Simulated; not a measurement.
# Charge state +1 of V_Si-H in SiO2 (P3_121)

How does the lattice of SiO2 (P3_121) respond to V_Si-H at charge +1, and which states lie at the filling edge? The model is a cell of 72 host atoms with 1 Si taken out and 1 H put in.

Method: plane-wave PAW DFT, r2SCAN and HSE06; relaxation of a defect supercell at fixed charge in a uniform background.

**1. The structure**

The cell holds 72 atoms: 23 Si, 48 O and 1 H. Its edges and angles: a = 9.842 Å, b = 9.842 Å, c = 10.833 Å, α = 90.0°, β = 90.0°, γ = 120.0°. It derives from SiO2 (space group P3_121). Nearest the centre at fractional (0.266, 0.266, 0.500): H72 at 0.61 Å, O9 at 1.61 Å, O13 at 1.61 Å, O4 at 1.62 Å, O15 at 1.62 Å, Si11 at 3.06 Å, Si2 at 3.06 Å, Si29 at 3.06 Å. The cell carries charge +1.

Structure file:

```xyz
72
Lattice="9.8422 0.0000 0.0000 -4.9211 8.5236 0.0000 0.0000 0.0000 10.8331" Properties=species:S:1:pos:R:3 pbc="T T T"
Si    1.3066    2.2631    0.0000
Si   -1.1539    1.9987    3.6110
Si    2.3079    0.0000    1.8055
O     0.3072    1.7610    4.2497
O     0.7818    3.6474    0.6387
O    -1.0891    3.1152    2.4442
O     1.3715    1.1466    1.1668
O     3.2424    0.6144    2.9723
O     2.7678    2.5008    4.7778
Si   -1.1539    1.9987    9.0276
Si    2.3079    0.0000    7.2220
O     0.3072    1.7610    9.6663
O     0.7818    3.6474    6.0552
O    -1.0891    3.1152    7.8608
O     1.3715    1.1466    6.5833
O     3.2424    0.6144    8.3889
O     2.7678    2.5008   10.1944
Si   -1.1539    6.5249    0.0000
Si   -3.6145    6.2605    3.6110
Si   -0.1527    4.2618    1.8055
O    -2.1533    6.0228    4.2497
O    -1.6787    7.9092    0.6387
O    -3.5496    7.3770    2.4442
O    -1.0891    5.4084    1.1668
O     0.7818    4.8762    2.9723
O     0.3072    6.7626    4.7778
Si   -1.1539    6.5249    5.4165
Si   -3.6145    6.2605    9.0276
Si   -0.1527    4.2618    7.2220
O    -2.1533    6.0228    9.6663
O    -1.6787    7.9092    6.0552
O    -3.5496    7.3770    7.8608
O    -1.0891    5.4084    6.5833
O     0.7818    4.8762    8.3889
O     0.3072    6.7626   10.1944
Si    6.2277    2.2631    0.0000
Si    3.7672    1.9987    3.6110
Si    7.2290    0.0000    1.8055
O     5.2283    1.7610    4.2497
O     5.7029    3.6474    0.6387
O     3.8320    3.1152    2.4442
O     6.2926    1.1466    1.1668
O     8.1635    0.6144    2.9723
O     7.6889    2.5008    4.7778
Si    6.2277    2.2631    5.4165
Si    3.7672    1.9987    9.0276
Si    7.2290    0.0000    7.2220
O     5.2283    1.7610    9.6663
O     5.7029    3.6474    6.0552
O     3.8320    3.1152    7.8608
O     6.2926    1.1466    6.5833
O     8.1635    0.6144    8.3889
O     7.6889    2.5008   10.1944
Si    3.7672    6.5249    0.0000
Si    1.3066    6.2605    3.6110
Si    4.7684    4.2618    1.8055
O     2.7678    6.0228    4.2497
O     3.2424    7.9092    0.6387
O     1.3715    7.3770    2.4442
O     3.8320    5.4084    1.1668
O     5.7029    4.8762    2.9723
O     5.2283    6.7626    4.7778
Si    3.7672    6.5249    5.4165
Si    1.3066    6.2605    9.0276
Si    4.7684    4.2618    7.2220
O     2.7678    6.0228    9.6663
O     3.2424    7.9092    6.0552
O     1.3715    7.3770    7.8608
O     3.8320    5.4084    6.5833
O     5.7029    4.8762    8.3889
O     5.2283    6.7626   10.1944
H     1.8617    2.3532    5.1734
```

Screening for the image-charge correction: ε∞ = (2.49, 2.49, 2.52), ε0 = (4.64, 4.64, 4.86), computed on the host (DFPT, PBEsol, on the r2SCAN cell), and a cell off the functional's own equilibrium shifts the ionic part.

The cell's shortest repeat is 9.8 Å.

**2. Relaxing the atoms, r2SCAN**

Each atom starts 0.05 Å or so off its site in a random direction. Forces are taken at one point at (¼, ¼, ¼). The cell holds 1 electron fewer than the neutral one, with a uniform background that keeps it neutral on the whole.

A first try with fixed occupations did not converge (145 cycles in all, 3 min). This run has a Fermi–Dirac width of 0.01 eV.

qp1.relax_smeared/input.yaml

```yaml
crystal:
  lattice:
    - [4.92110207, 0.0, 0.0]
    - [-2.46055103, 4.2617994, 0.0]
    - [0.0, 0.0, 5.41653476]
  atoms:
    - { symbol: Si, position: [0.531029, 0.531029, 0.0] }
    - { symbol: Si, position: [0.0, 0.468971, 0.666667] }
    - { symbol: Si, position: [0.468971, 0.0, 0.333333] }
    - { symbol: O, position: [0.269038, 0.413213, 0.784584] }
    - { symbol: O, position: [0.586787, 0.855825, 0.117918] }
    - { symbol: O, position: [0.144175, 0.730962, 0.451251] }
    - { symbol: O, position: [0.413213, 0.269038, 0.215416] }
    - { symbol: O, position: [0.730962, 0.144175, 0.548749] }
    - { symbol: O, position: [0.855825, 0.586787, 0.882082] }
  supercell: [2, 2, 2]
  defects:
    - { vacancy: 9 }
    - { interstitial: { symbol: H, position: [0.327192, 0.276084, 0.477557] } }
total_charge: 1
basis:
  ecutwfc: 500
  xc_grid: 2
hamiltonian:
  xc: r2scan
  pseudopotentials: { kind: paw, paw: { folder: soft_1 } }
kpoints:
  mp_grid: { grid: [1, 1, 1], shift: [0.25, 0.25, 0.25] }
scf:
  occupations: { method: fermi_dirac, width: 0.01 }
  max_iter: 80
output:
  forces: true
  charged_corrections:
    epsilon: [2.49, 2.49, 2.52]
    static_epsilon: [4.64, 4.64, 4.86]
    defect_position: [0.265514, 0.265514, 0.5]
relax:
  f_tol: 0.02
  max_steps: 60
  random_displacement: { amplitude: 0.05, seed: 6451 }
checkpoint:
  write: "../qp1.relax_smeared.run"
  compress: false
  write_wavefunctions: true
  write_every: 100000
```

Command:

```
$ dft run input.yaml --threads 4 --pin off --max-ram 14131MiB --backend cpu --events-out ev --progress --plain --runs-dir out
```

Numbers of over 12 decimals in the logs are rounded to 6 here.

What it wrote:

```text
[... repeated set-up lines and file paths are left out, and long positions are rounded to six places ...]
Engine: dft, aarch64-unknown-linux-gnu
Pseudopotentials: kind: paw
Pseudopotential: Si, paw, valence charge 4, recommended cutoff 500 eV (meta_gga), soft_1/Si.paw
Pseudopotential: O, paw, valence charge 6, recommended cutoff 500 eV (meta_gga), soft_1/O.paw
Pseudopotential: H, paw, valence charge 1, recommended cutoff 500 eV (meta_gga), soft_1/H.paw
Functional definition: r2SCAN
  parameter k0 = 0.174
  parameter k1 = 0.065
  parameter a1 = 4.9479
  exchange = r2scan_x(k0 = k0, k1 = k1, a1 = a1)
  correlation = r2scan_c
Crystal: 72 atoms, lattice volume = 908.797 Å³
Basis set: ecut = 500 eV, 23025 PW (Γ), exchange–correlation on 144×144×160 points (8 copies of the dense FFT grid, shifted against one another)
Bands: 262, of which v1, the nominal top of the filled ones, is band 190 counted from 1 (189 counted from 0)
Symmetry: 1 space group operations
k-points: 1
Non-local potential: Si, projectors of the file, l = 0: 2, l = 1: 2, l = 2: 1
Non-local potential: O, projectors of the file, l = 0: 2, l = 1: 2, l = 2: 1
Non-local potential: H, projectors of the file, l = 0: 2, l = 1: 1
PAW form: soft (Blöchl's): semilocal exchange-correlation on the pseudo side does not see the compensation charge
PAW frozen core: Si, regenerated for the run's functional (the file was generated under x = pbe(κ = 0.804, μ = 0.219515), c = pbe(β = 0.066725))
PAW frozen core: O, regenerated for the run's functional (the file was generated under x = pbe(κ = 0.804, μ = 0.219515), c = pbe(β = 0.066725))
PAW one-centre angular grid: Si, 302 points (default); XC on 160 Gauss nodes
PAW one-centre angular grid: O, 302 points (default); XC on 160 Gauss nodes
PAW one-centre angular grid: H, 302 points (default); XC on 160 Gauss nodes
Initial density: superposition of atomic densities (chi_scale 0.1, normalization cell, long waves kept (reshape's long-wave potential 0.26 eV rms))
Initial wavefunctions: pseudopotential atomic-orbital guess
Functional: x = r2scan, c = r2scan; τ floored in thin density (d = 2e-4 eV/Å³)
SCF iter   1: F=—  HF=-42117.265806 eV  |F-HF|=—  |Δ(HF+E_count)|=         —  Δρ=1.37e-1  dr2=1.59e2  dr2_τ=1.67e1  ethr=3.10e-3  ⟨swp⟩=6.0  Hψ=1167  notcnv=0  defer=41
preconditioner: auto → Resta (q_TF=auto, 2.359 Å⁻¹)  ε∞=2.6  [insulator: Δε(μ)=0.307 eV  Ē_g=18.981 eV  σ=0.010 eV  W_gap=1.00  n_scr=212 (ndim 8)  ℏωp=24.0 eV  f_vac=0.008  D(μ)=0.00/eV (n_scr^D=0)  ε∞_Penn≈2.6]
SCF iter   2: F=—  HF=-42085.622719 eV  |F-HF|=—  |Δ(HF+E_count)|=    3.16e1  Δρ=8.10e-2  dr2=6.87e1  dr2_τ=6.75e0  ethr=3.10e-3  ⟨swp⟩=4.0  Hψ=647  notcnv=0  defer=66
SCF iter   3: F=—  HF=-42086.089162 eV  |F-HF|=—  |Δ(HF+E_count)|=   4.66e-1  Δρ=5.96e-2  dr2=3.74e1  dr2_τ=3.20e0  ethr=3.10e-3  ⟨swp⟩=3.0  Hψ=646  notcnv=0  defer=66
SCF iter   4: F=—  HF=-42088.584246 eV  |F-HF|=—  |Δ(HF+E_count)|=    2.50e0  Δρ=7.01e-2  dr2=5.84e1  dr2_τ=3.61e0  ethr=3.10e-3  ⟨swp⟩=2.0  Hψ=498  notcnv=0  defer=66
SCF iter   5: F=—  HF=-42086.072400 eV  |F-HF|=—  |Δ(HF+E_count)|=    2.51e0  Δρ=6.45e-2  dr2=5.84e1  dr2_τ=2.46e0  ethr=3.10e-3  ⟨swp⟩=3.0  Hψ=348  notcnv=0  defer=66
SCF iter   6: F=—  HF=-42084.269698 eV  |F-HF|=—  |Δ(HF+E_count)|=    1.80e0  Δρ=3.37e-2  dr2=1.40e1  dr2_τ=8.23e-1  ethr=3.10e-3  ⟨swp⟩=2.0  Hψ=453  notcnv=0  defer=66
SCF iter   7: F=—  HF=-42083.860428 eV  |F-HF|=—  |Δ(HF+E_count)|=   4.09e-1  Δρ=3.70e-2  dr2=1.99e1  dr2_τ=7.88e-1  ethr=3.10e-3  ⟨swp⟩=2.0  Hψ=329  notcnv=0  defer=66
SCF iter   8: F=—  HF=-42084.078671 eV  |F-HF|=—  |Δ(HF+E_count)|=   2.18e-1  Δρ=3.10e-2  dr2=1.55e1  dr2_τ=5.16e-1  ethr=3.10e-3  ⟨swp⟩=2.0  Hψ=303  notcnv=0  defer=66
SCF iter   9: F=—  HF=-42083.933570 eV  |F-HF|=—  |Δ(HF+E_count)|=   1.45e-1  Δρ=2.44e-2  dr2=8.34e0  dr2_τ=1.45e-1  ethr=3.10e-3  ⟨swp⟩=1.0  Hψ=196  notcnv=0  defer=66
SCF iter  10: F=—  HF=-42083.854781 eV  |F-HF|=—  |Δ(HF+E_count)|=   7.88e-2  Δρ=2.00e-2  dr2=5.10e0  dr2_τ=1.81e-1  ethr=2.19e-3  ⟨swp⟩=2.0  Hψ=197  notcnv=0  defer=66
SCF iter  11: F=—  HF=-42083.797752 eV  |F-HF|=—  |Δ(HF+E_count)|=   5.70e-2  Δρ=2.62e-2  dr2=8.93e0  dr2_τ=3.50e-1  ethr=1.34e-3  ⟨swp⟩=1.0  Hψ=302  notcnv=0  defer=66
SCF iter  12: F=—  HF=-42083.678964 eV  |F-HF|=—  |Δ(HF+E_count)|=   1.19e-1  Δρ=1.02e-2  dr2=8.54e-1  dr2_τ=1.04e-1  ethr=1.34e-3  ⟨swp⟩=1.0  Hψ=196  notcnv=0  defer=66
SCF iter  13: F=—  HF=-42083.686451 eV  |F-HF|=—  |Δ(HF+E_count)|=   7.49e-3  Δρ=1.50e-2  dr2=3.37e0  dr2_τ=1.13e-1  ethr=2.25e-4  ⟨swp⟩=2.0  Hψ=197  notcnv=0  defer=66  recentre
SCF iter  14: F=—  HF=-42083.696323 eV  |F-HF|=—  |Δ(HF+E_count)|=   9.87e-3  Δρ=1.69e-2  dr2=4.19e0  dr2_τ=1.78e-1  ethr=2.25e-4  ⟨swp⟩=1.0  Hψ=196  notcnv=0  defer=66
SCF iter  15: F=—  HF=-42083.641945 eV  |F-HF|=—  |Δ(HF+E_count)|=   5.44e-2  Δρ=1.13e-2  dr2=1.51e0  dr2_τ=6.01e-2  ethr=2.25e-4  ⟨swp⟩=1.0  Hψ=196  notcnv=0  defer=66
SCF iter  16: F=—  HF=-42083.644580 eV  |F-HF|=—  |Δ(HF+E_count)|=   2.64e-3  Δρ=7.77e-3  dr2=8.76e-1  dr2_τ=4.18e-2  ethr=2.25e-4  ⟨swp⟩=1.0  Hψ=196  notcnv=0  defer=66
SCF iter  17: F=—  HF=-42083.642492 eV  |F-HF|=—  |Δ(HF+E_count)|=   2.09e-3  Δρ=8.88e-3  dr2=9.88e-1  dr2_τ=1.99e-2  ethr=2.25e-4  ⟨swp⟩=1.0  Hψ=196  notcnv=0  defer=66
SCF iter  18: F=—  HF=-42083.627515 eV  |F-HF|=—  |Δ(HF+E_count)|=   1.50e-2  Δρ=1.98e-3  dr2=4.14e-2  dr2_τ=2.41e-3  ethr=2.25e-4  ⟨swp⟩=1.0  Hψ=196  notcnv=0  defer=66
SCF iter  19: F=—  HF=-42083.634441 eV  |F-HF|=—  |Δ(HF+E_count)|=   6.93e-3  Δρ=5.35e-3  dr2=2.81e-1  dr2_τ=1.29e-2  ethr=1.09e-5  ⟨swp⟩=3.0  Hψ=349  notcnv=0  defer=66
SCF iter  20: F=—  HF=-42083.626954 eV  |F-HF|=—  |Δ(HF+E_count)|=   7.49e-3  Δρ=5.00e-3  dr2=3.21e-1  dr2_τ=9.47e-3  ethr=1.09e-5  ⟨swp⟩=2.0  Hψ=306  notcnv=0  defer=66
SCF iter  21: F=—  HF=-42083.625924 eV  |F-HF|=—  |Δ(HF+E_count)|=   1.03e-3  Δρ=4.15e-3  dr2=2.20e-1  dr2_τ=9.64e-3  ethr=1.09e-5  ⟨swp⟩=1.0  Hψ=196  notcnv=0  defer=66
SCF iter  22: F=—  HF=-42083.623873 eV  |F-HF|=—  |Δ(HF+E_count)|=   2.05e-3  Δρ=9.61e-4  dr2=1.30e-2  dr2_τ=2.69e-3  ethr=1.09e-5  ⟨swp⟩=1.0  Hψ=196  notcnv=0  defer=66
SCF iter  23: F=—  HF=-42083.623905 eV  |F-HF|=—  |Δ(HF+E_count)|=   3.23e-5  Δρ=1.08e-3  dr2=1.72e-2  dr2_τ=5.47e-4  ethr=3.42e-6  ⟨swp⟩=1.0  Hψ=196  notcnv=0  defer=66
SCF iter  24: F=—  HF=-42083.623769 eV  |F-HF|=—  |Δ(HF+E_count)|=   1.36e-4  Δρ=7.99e-4  dr2=8.12e-3  dr2_τ=5.24e-4  ethr=3.42e-6  ⟨swp⟩=1.0  Hψ=196  notcnv=0  defer=66
SCF iter  25: F=—  HF=-42083.624459 eV  |F-HF|=—  |Δ(HF+E_count)|=   6.90e-4  Δρ=4.59e-4  dr2=2.53e-3  dr2_τ=4.02e-5  ethr=2.14e-6  ⟨swp⟩=1.0  Hψ=196  notcnv=0  defer=66
[...]
relax step  16: F+E_penalty+E_count = -42088.18171406 eV  Δ(F+E_penalty+E_count) = +7.383e-2 eV  max|allowed force component| = 9.912e-1 eV/Å  Δτ_max = 0.2000 Å  (14 SCF iters, dr2 threshold 1.00e-4 eV, rejected (line search))
relax step  17: F+E_penalty+E_count = -42088.29232158 eV  Δ(F+E_penalty+E_count) = -3.678e-2 eV  max|allowed force component| = 2.942e-1 eV/Å  Δτ_max = 0.0963 Å  (14 SCF iters, accepted)
relax step  18: F+E_penalty+E_count = -42088.23375191 eV  Δ(F+E_penalty+E_count) = +5.857e-2 eV  max|allowed force component| = 5.365e-1 eV/Å  Δτ_max = 0.1000 Å  (9 SCF iters, dr2 threshold 1.86e-5 eV, rejected (line search))
relax step  19: F+E_penalty+E_count = -42088.30015225 eV  Δ(F+E_penalty+E_count) = -7.831e-3 eV  max|allowed force component| = 8.837e-2 eV/Å  Δτ_max = 0.0406 Å  (16 SCF iters, accepted)
relax step  20: F+E_penalty+E_count = -42088.30112207 eV  Δ(F+E_penalty+E_count) = -9.698e-4 eV  max|allowed force component| = 3.110e-2 eV/Å  Δτ_max = 0.0105 Å  (8 SCF iters, dr2 threshold 7.05e-7 eV, accepted)
relax step  21: F+E_penalty+E_count = -42088.30183529 eV  Δ(F+E_penalty+E_count) = -7.132e-4 eV  max|allowed force component| = 3.730e-2 eV/Å  Δτ_max = 0.0080 Å  (8 SCF iters, accepted)
relax step  22: F+E_penalty+E_count = -42088.30257840 eV  Δ(F+E_penalty+E_count) = -7.431e-4 eV  max|allowed force component| = 2.010e-2 eV/Å  Δτ_max = 0.0170 Å  (8 SCF iters, accepted)
relax step  23: F+E_penalty+E_count = -42088.30284284 eV  Δ(F+E_penalty+E_count) = -2.644e-4 eV  max|allowed force component| = 5.240e-2 eV/Å  Δτ_max = 0.0415 Å  (15 SCF iters, accepted)
relax step  24: F+E_penalty+E_count = -42088.30354094 eV  Δ(F+E_penalty+E_count) = -6.981e-4 eV  max|allowed force component| = 1.413e-2 eV/Å  Δτ_max = 0.0115 Å  (7 SCF iters, dr2 threshold 7.97e-7 eV, accepted)
iter 1 solved again at ethr=1.11e-10 eV; its pass at ethr=3.10e-3 eV (dr2=4.23e-7 eV) is discarded
SCF iter   1: F=—  HF=-42088.303541 eV  |F-HF|=—  |Δ(HF+E_count)|=         —  Δρ=6.35e-6  dr2=4.24e-7  dr2_τ=2.40e-8  ethr=1.11e-10  ⟨swp⟩=1.0  Hψ=730  notcnv=0  defer=66
SCF iter   2: F=—  HF=-42088.303541 eV  |F-HF|=—  |Δ(HF+E_count)|=   1.17e-8  Δρ=8.27e-6  dr2=5.01e-7  dr2_τ=2.45e-8  ethr=1.11e-10  ⟨swp⟩=2.0  Hψ=386  notcnv=0  defer=66
SCF iter   3: F=—  HF=-42088.303541 eV  |F-HF|=—  |Δ(HF+E_count)|=   2.13e-8  Δρ=2.84e-6  dr2=1.24e-7  dr2_τ=2.44e-9  ethr=1.11e-10  ⟨swp⟩=1.0  Hψ=196  notcnv=0  defer=66
SCF iter   4: F=-42088.303541 eV  HF=-42088.303541 eV  |F-HF|=2.62e-8  |Δ(HF+E_count)|=   2.03e-8  Δρ=1.79e-6  dr2=3.15e-8  dr2_τ=1.14e-9  ethr=2.63e-11  ⟨swp⟩=4.0  Hψ=744  notcnv=0
SCF 25 converged in 4 iterations: F = -42088.303541 eV  dr2 = 3.15e-8
relax step  25: F+E_penalty+E_count = -42088.30354122 eV  Δ(F+E_penalty+E_count) = -2.752e-7 eV  max|allowed force component| = 1.429e-2 eV/Å  Δτ_max = 0.0000 Å  (4 SCF iters, accepted)
NSCF: frozen V_eff on 1 k-points
the band table was solved once a step of the walk had ended and its energy, with any forces and stress, was formed, with the checks that follow a solve (1273 applications of the Hamiltonian). They found nothing against the state; [...]
iter 1 solved again at ethr=8.39e-12 eV; its pass at ethr=3.10e-3 eV (dr2=3.19e-8 eV) is discarded
SCF iter   1: F=—  HF=-42088.303541 eV  |F-HF|=—  |Δ(HF+E_count)|=         —  Δρ=1.79e-6  dr2=3.16e-8  dr2_τ=1.14e-9  ethr=8.39e-12  ⟨swp⟩=1.0  Hψ=730  notcnv=0
SCF iter   2: F=-42088.303541 eV  HF=-42088.303541 eV  |F-HF|=2.48e-8  |Δ(HF+E_count)|=   1.41e-9  Δρ=1.87e-6  dr2=3.04e-8  dr2_τ=1.65e-9  ethr=8.31e-12  ⟨swp⟩=3.0  Hψ=646  notcnv=0
SCF 26 converged in 2 iterations: F = -42088.303541 eV  dr2 = 3.04e-8
NSCF: frozen V_eff on 1 k-points
the band table was solved once a step of the walk had ended and its energy, with any forces and stress, was formed, with the checks that follow a solve (931 applications of the Hamiltonian). They found nothing against the state; [...]
SCF converged after 2 iterations
Free energy (F): -42088.303541 eV
Harris-Foulkes:  -42088.303541 eV  (|F-HF|=2.48e-8)
Internal energy: -42088.302149 eV  (E = F + TS)
E sigma→0 (E₀):  -42088.302845 eV
Entropy (-TS):   -0.001393 eV (-0.019 meV/atom)
Fermi energy:    2.002388 eV
--- Per-component energies (eV) ---
  E_band       = -2021.666924
  E_kinetic    = 9332.004945
  E_local      = -23669.351604  (includes V_loc(G=0)·N_el)
  E_nonlocal   = 2968.000272
  E_hartree    = 8688.932255
  E_xc         = -4658.966371
  E_vxc        = -6159.280920  (∫ρ·V_xc dr)
  E_paw        = -19878.275205  (= ΣΔE_a)
  E_vpaw       = -2258.096404  (= ΣTr[D̂ρ^β])
  E_aug_tail   = 0.013457  (compensation charges beyond the density's cutoff)
  E_vtau       = 387.179495  (kinetic-family band-sum trace: ∫τ·v_τ [+ j·A + Jᵃ·Aᵃ] dr)
  E_ewald      = -14867.368762
  E_core_change = -3.291135  (= ΣΔE_core)
  E_smearing   = -0.001393  (= −TS)
  E_closure    = 0.000000  (closes the sum)
  E_deformation_potential = 11.607853  (in the stress; not in F)
  Σ components = -42088.303541   (vs F -42088.303541, Δ=0.00e0)
--- Forces (eV/Å), atoms counted from 1 ---
  atom   1  Si    -0.00093690     0.00187022    -0.00186153
  atom   2  Si    -0.00671979    -0.00052341    -0.00257434
  [... 1 atom left out ...]
  atom   4  O      0.00593415     0.00377962     0.00898200
  [... 4 atoms left out ...]
  atom   9  O      0.00862058    -0.01404270    -0.00369628
  [... 1 atom left out ...]
  atom  11  Si     0.00374688    -0.01033015    -0.00443082
  [... 1 atom left out ...]
  atom  13  O     -0.01000135     0.00116717    -0.00301023
  [... 1 atom left out ...]
  atom  15  O      0.00002130    -0.00749802    -0.00041387
  [... 13 atoms left out ...]
  atom  29  Si    -0.00118657    -0.00333492    -0.00489123
  [... 7 atoms left out ...]
  atom  37  Si    -0.00194725     0.00109446     0.00395676
  [... 6 atoms left out ...]
  atom  44  O      0.00137525    -0.00520752     0.00273602
  [... 27 atoms left out ...]
  atom  72  H     -0.00294847     0.00661727     0.00567648
  max |Σ_I F_I| component: 1.61e-3 eV/Å
--- Charged-cell corrections in eV (Makov–Payne, q = +1.000 e, ε = [4.640, 4.640, 4.860]) ---
  F (periodic)     = -42088.303541  (uncorrected; the corrections below are reported, never added to it)
  E_corr1          = +0.447975  (monopole, q²α_M/2ε̄L, of the cell on which ε is isotropic)
  F Makov-Payne    = -42087.855567  (F + E_corr1; no measured alignment; for a localised charge, not one spread in a band: unchecked)
  no potential alignment in this run, which stands beside a crystal: run the host's input off dft write-host-input, and read the two finished runs by dft place-levels (neither reads a slab, a wire or a sheet, whose cell leaves a vacuum)
--- Band table (eV) ---
  k-point 0: bands = ["-22.0946", "-18.3935", "-18.2844", "-18.2199", [... 254 left out ...] "14.6435", "14.6918", "14.7309", "14.7645"]
--- Relaxed structure (25 steps of the walk, 23 accepted, 0 SCFs on fresh bases) ---
  F+E_penalty+E_count = -42088.30354122 eV   max|allowed force component| = 1.429e-2 eV/Å
  atoms:
    - { symbol: Si, position: [0.254682, 0.256383, 0.001413] }
    - { symbol: Si, position: [0.013185, 0.260315, 0.354938] }
    [... 1 atom left out ...]
    - { symbol: O, position: [0.165458, 0.269663, 0.455188] }
    [... 4 atoms left out ...]
    - { symbol: O, position: [0.450114, 0.306532, 0.434179] }
    [... 1 atom left out ...]
    - { symbol: Si, position: [0.230551, -0.004140, 0.664352] }
    [... 1 atom left out ...]
    - { symbol: O, position: [0.256287, 0.406401, 0.516627] }
    [... 1 atom left out ...]
    - { symbol: O, position: [0.230921, 0.151317, 0.610542] }
    [... 13 atoms left out ...]
    - { symbol: Si, position: [0.216634, 0.481347, 0.652608] }
    [... 7 atoms left out ...]
    - { symbol: Si, position: [0.501881, 0.227203, 0.327385] }
    [... 6 atoms left out ...]
    - { symbol: O, position: [0.922135, 0.303831, 0.452464] }
    [... 27 atoms left out ...]
    - { symbol: H, position: [0.372954, 0.245053, 0.498068] }
```

Wall time 9.7 min (4 threads of Arm Neoverse V2, shared host); peak memory 2.1 GiB.

Step by step (22 of 25):

| step | energy less that of the first step (eV) | largest force component (eV/Å) |
| --- | --- | --- |
| 1 | 0.0000 | 3.6380 |
| 2 | -1.3803 | 2.2939 |
| 3 | -2.4128 | 0.8407 |
| 4 | -2.8730 | 1.1986 |
| 6 | -4.1661 | 0.7981 |
| 7 | -4.2946 | 0.9721 |
| 8 | -4.3814 | 0.4499 |
| 9 | -4.4488 | 0.4667 |
| 10 | -4.4926 | 0.2824 |
| 11 | -4.5122 | 0.1202 |
| 12 | -4.5374 | 0.6973 |
| 14 | -4.5888 | 1.0923 |
| 15 | -4.6311 | 0.6339 |
| 16 | -4.5572 | 0.9912 |
| 17 | -4.6679 | 0.2942 |
| 18 | -4.6093 | 0.5365 |
| 19 | -4.6757 | 0.0884 |
| 20 | -4.6767 | 0.0311 |
| 22 | -4.6781 | 0.0201 |
| 23 | -4.6784 | 0.0524 |
| 24 | -4.6791 | 0.0141 |
| 25 | -4.6791 | 0.0143 |

Relaxation steps 16, 18 were tried and not accepted.

The atoms that moved most (Å, from the sites as typed, ahead of the random displacement, the mean shift of all atoms taken out):

| atom | dx | dy | dz | length |
| --- | --- | --- | --- | --- |
| O4 | -0.007 | 0.540 | 0.682 | 0.870 |
| H72 | 0.602 | -0.261 | 0.222 | 0.693 |
| O13 | -0.261 | -0.180 | -0.458 | 0.557 |
| O6 | 0.234 | 0.264 | 0.360 | 0.505 |
| O59 | 0.118 | 0.378 | 0.270 | 0.479 |
| O25 | 0.207 | 0.303 | -0.283 | 0.464 |
| O43 | 0.315 | 0.225 | 0.079 | 0.395 |
| O42 | 0.265 | 0.224 | 0.083 | 0.356 |

The largest force component ends at 0.0143 eV/Å, within the tolerance of 0.02 eV/Å. The energy fell by 4.68 eV, counted from the randomly displaced start.

Neighbours of the ideal centre at the end:

| atom | distance (Å) |
| --- | --- |
| O4 | 1.117 |
| H72 | 1.171 |
| O13 | 1.445 |
| O15 | 1.559 |
| O9 | 1.800 |
| Si29 | 2.915 |
| Si2 | 2.918 |
| Si11 | 3.069 |

Neighbours of the added atoms: H72: O9 0.98, O15 1.73, O4 2.22 Å.

Among the atoms that came to bonding distance: O13–O4 1.36 Å (from 2.65).

[end of part 1 of 2]

[Logs are printed without paths, hosts, clocks, repeated set-up lines and the standing remarks that a program may print on its own settings, such as how far it seeks lower states.]

[Hosts, paths, dates, database ids (printed as entryN), source tags and the programs' standing remarks are cut or masked in the printed files.]

[A defect's name tells the site on which it was built; relaxed atoms can leave that site.]

[For some hosts the program warned that the k-mesh of the response run may be too coarse for force constants and the static dielectric constant; such warnings are not shown here.]
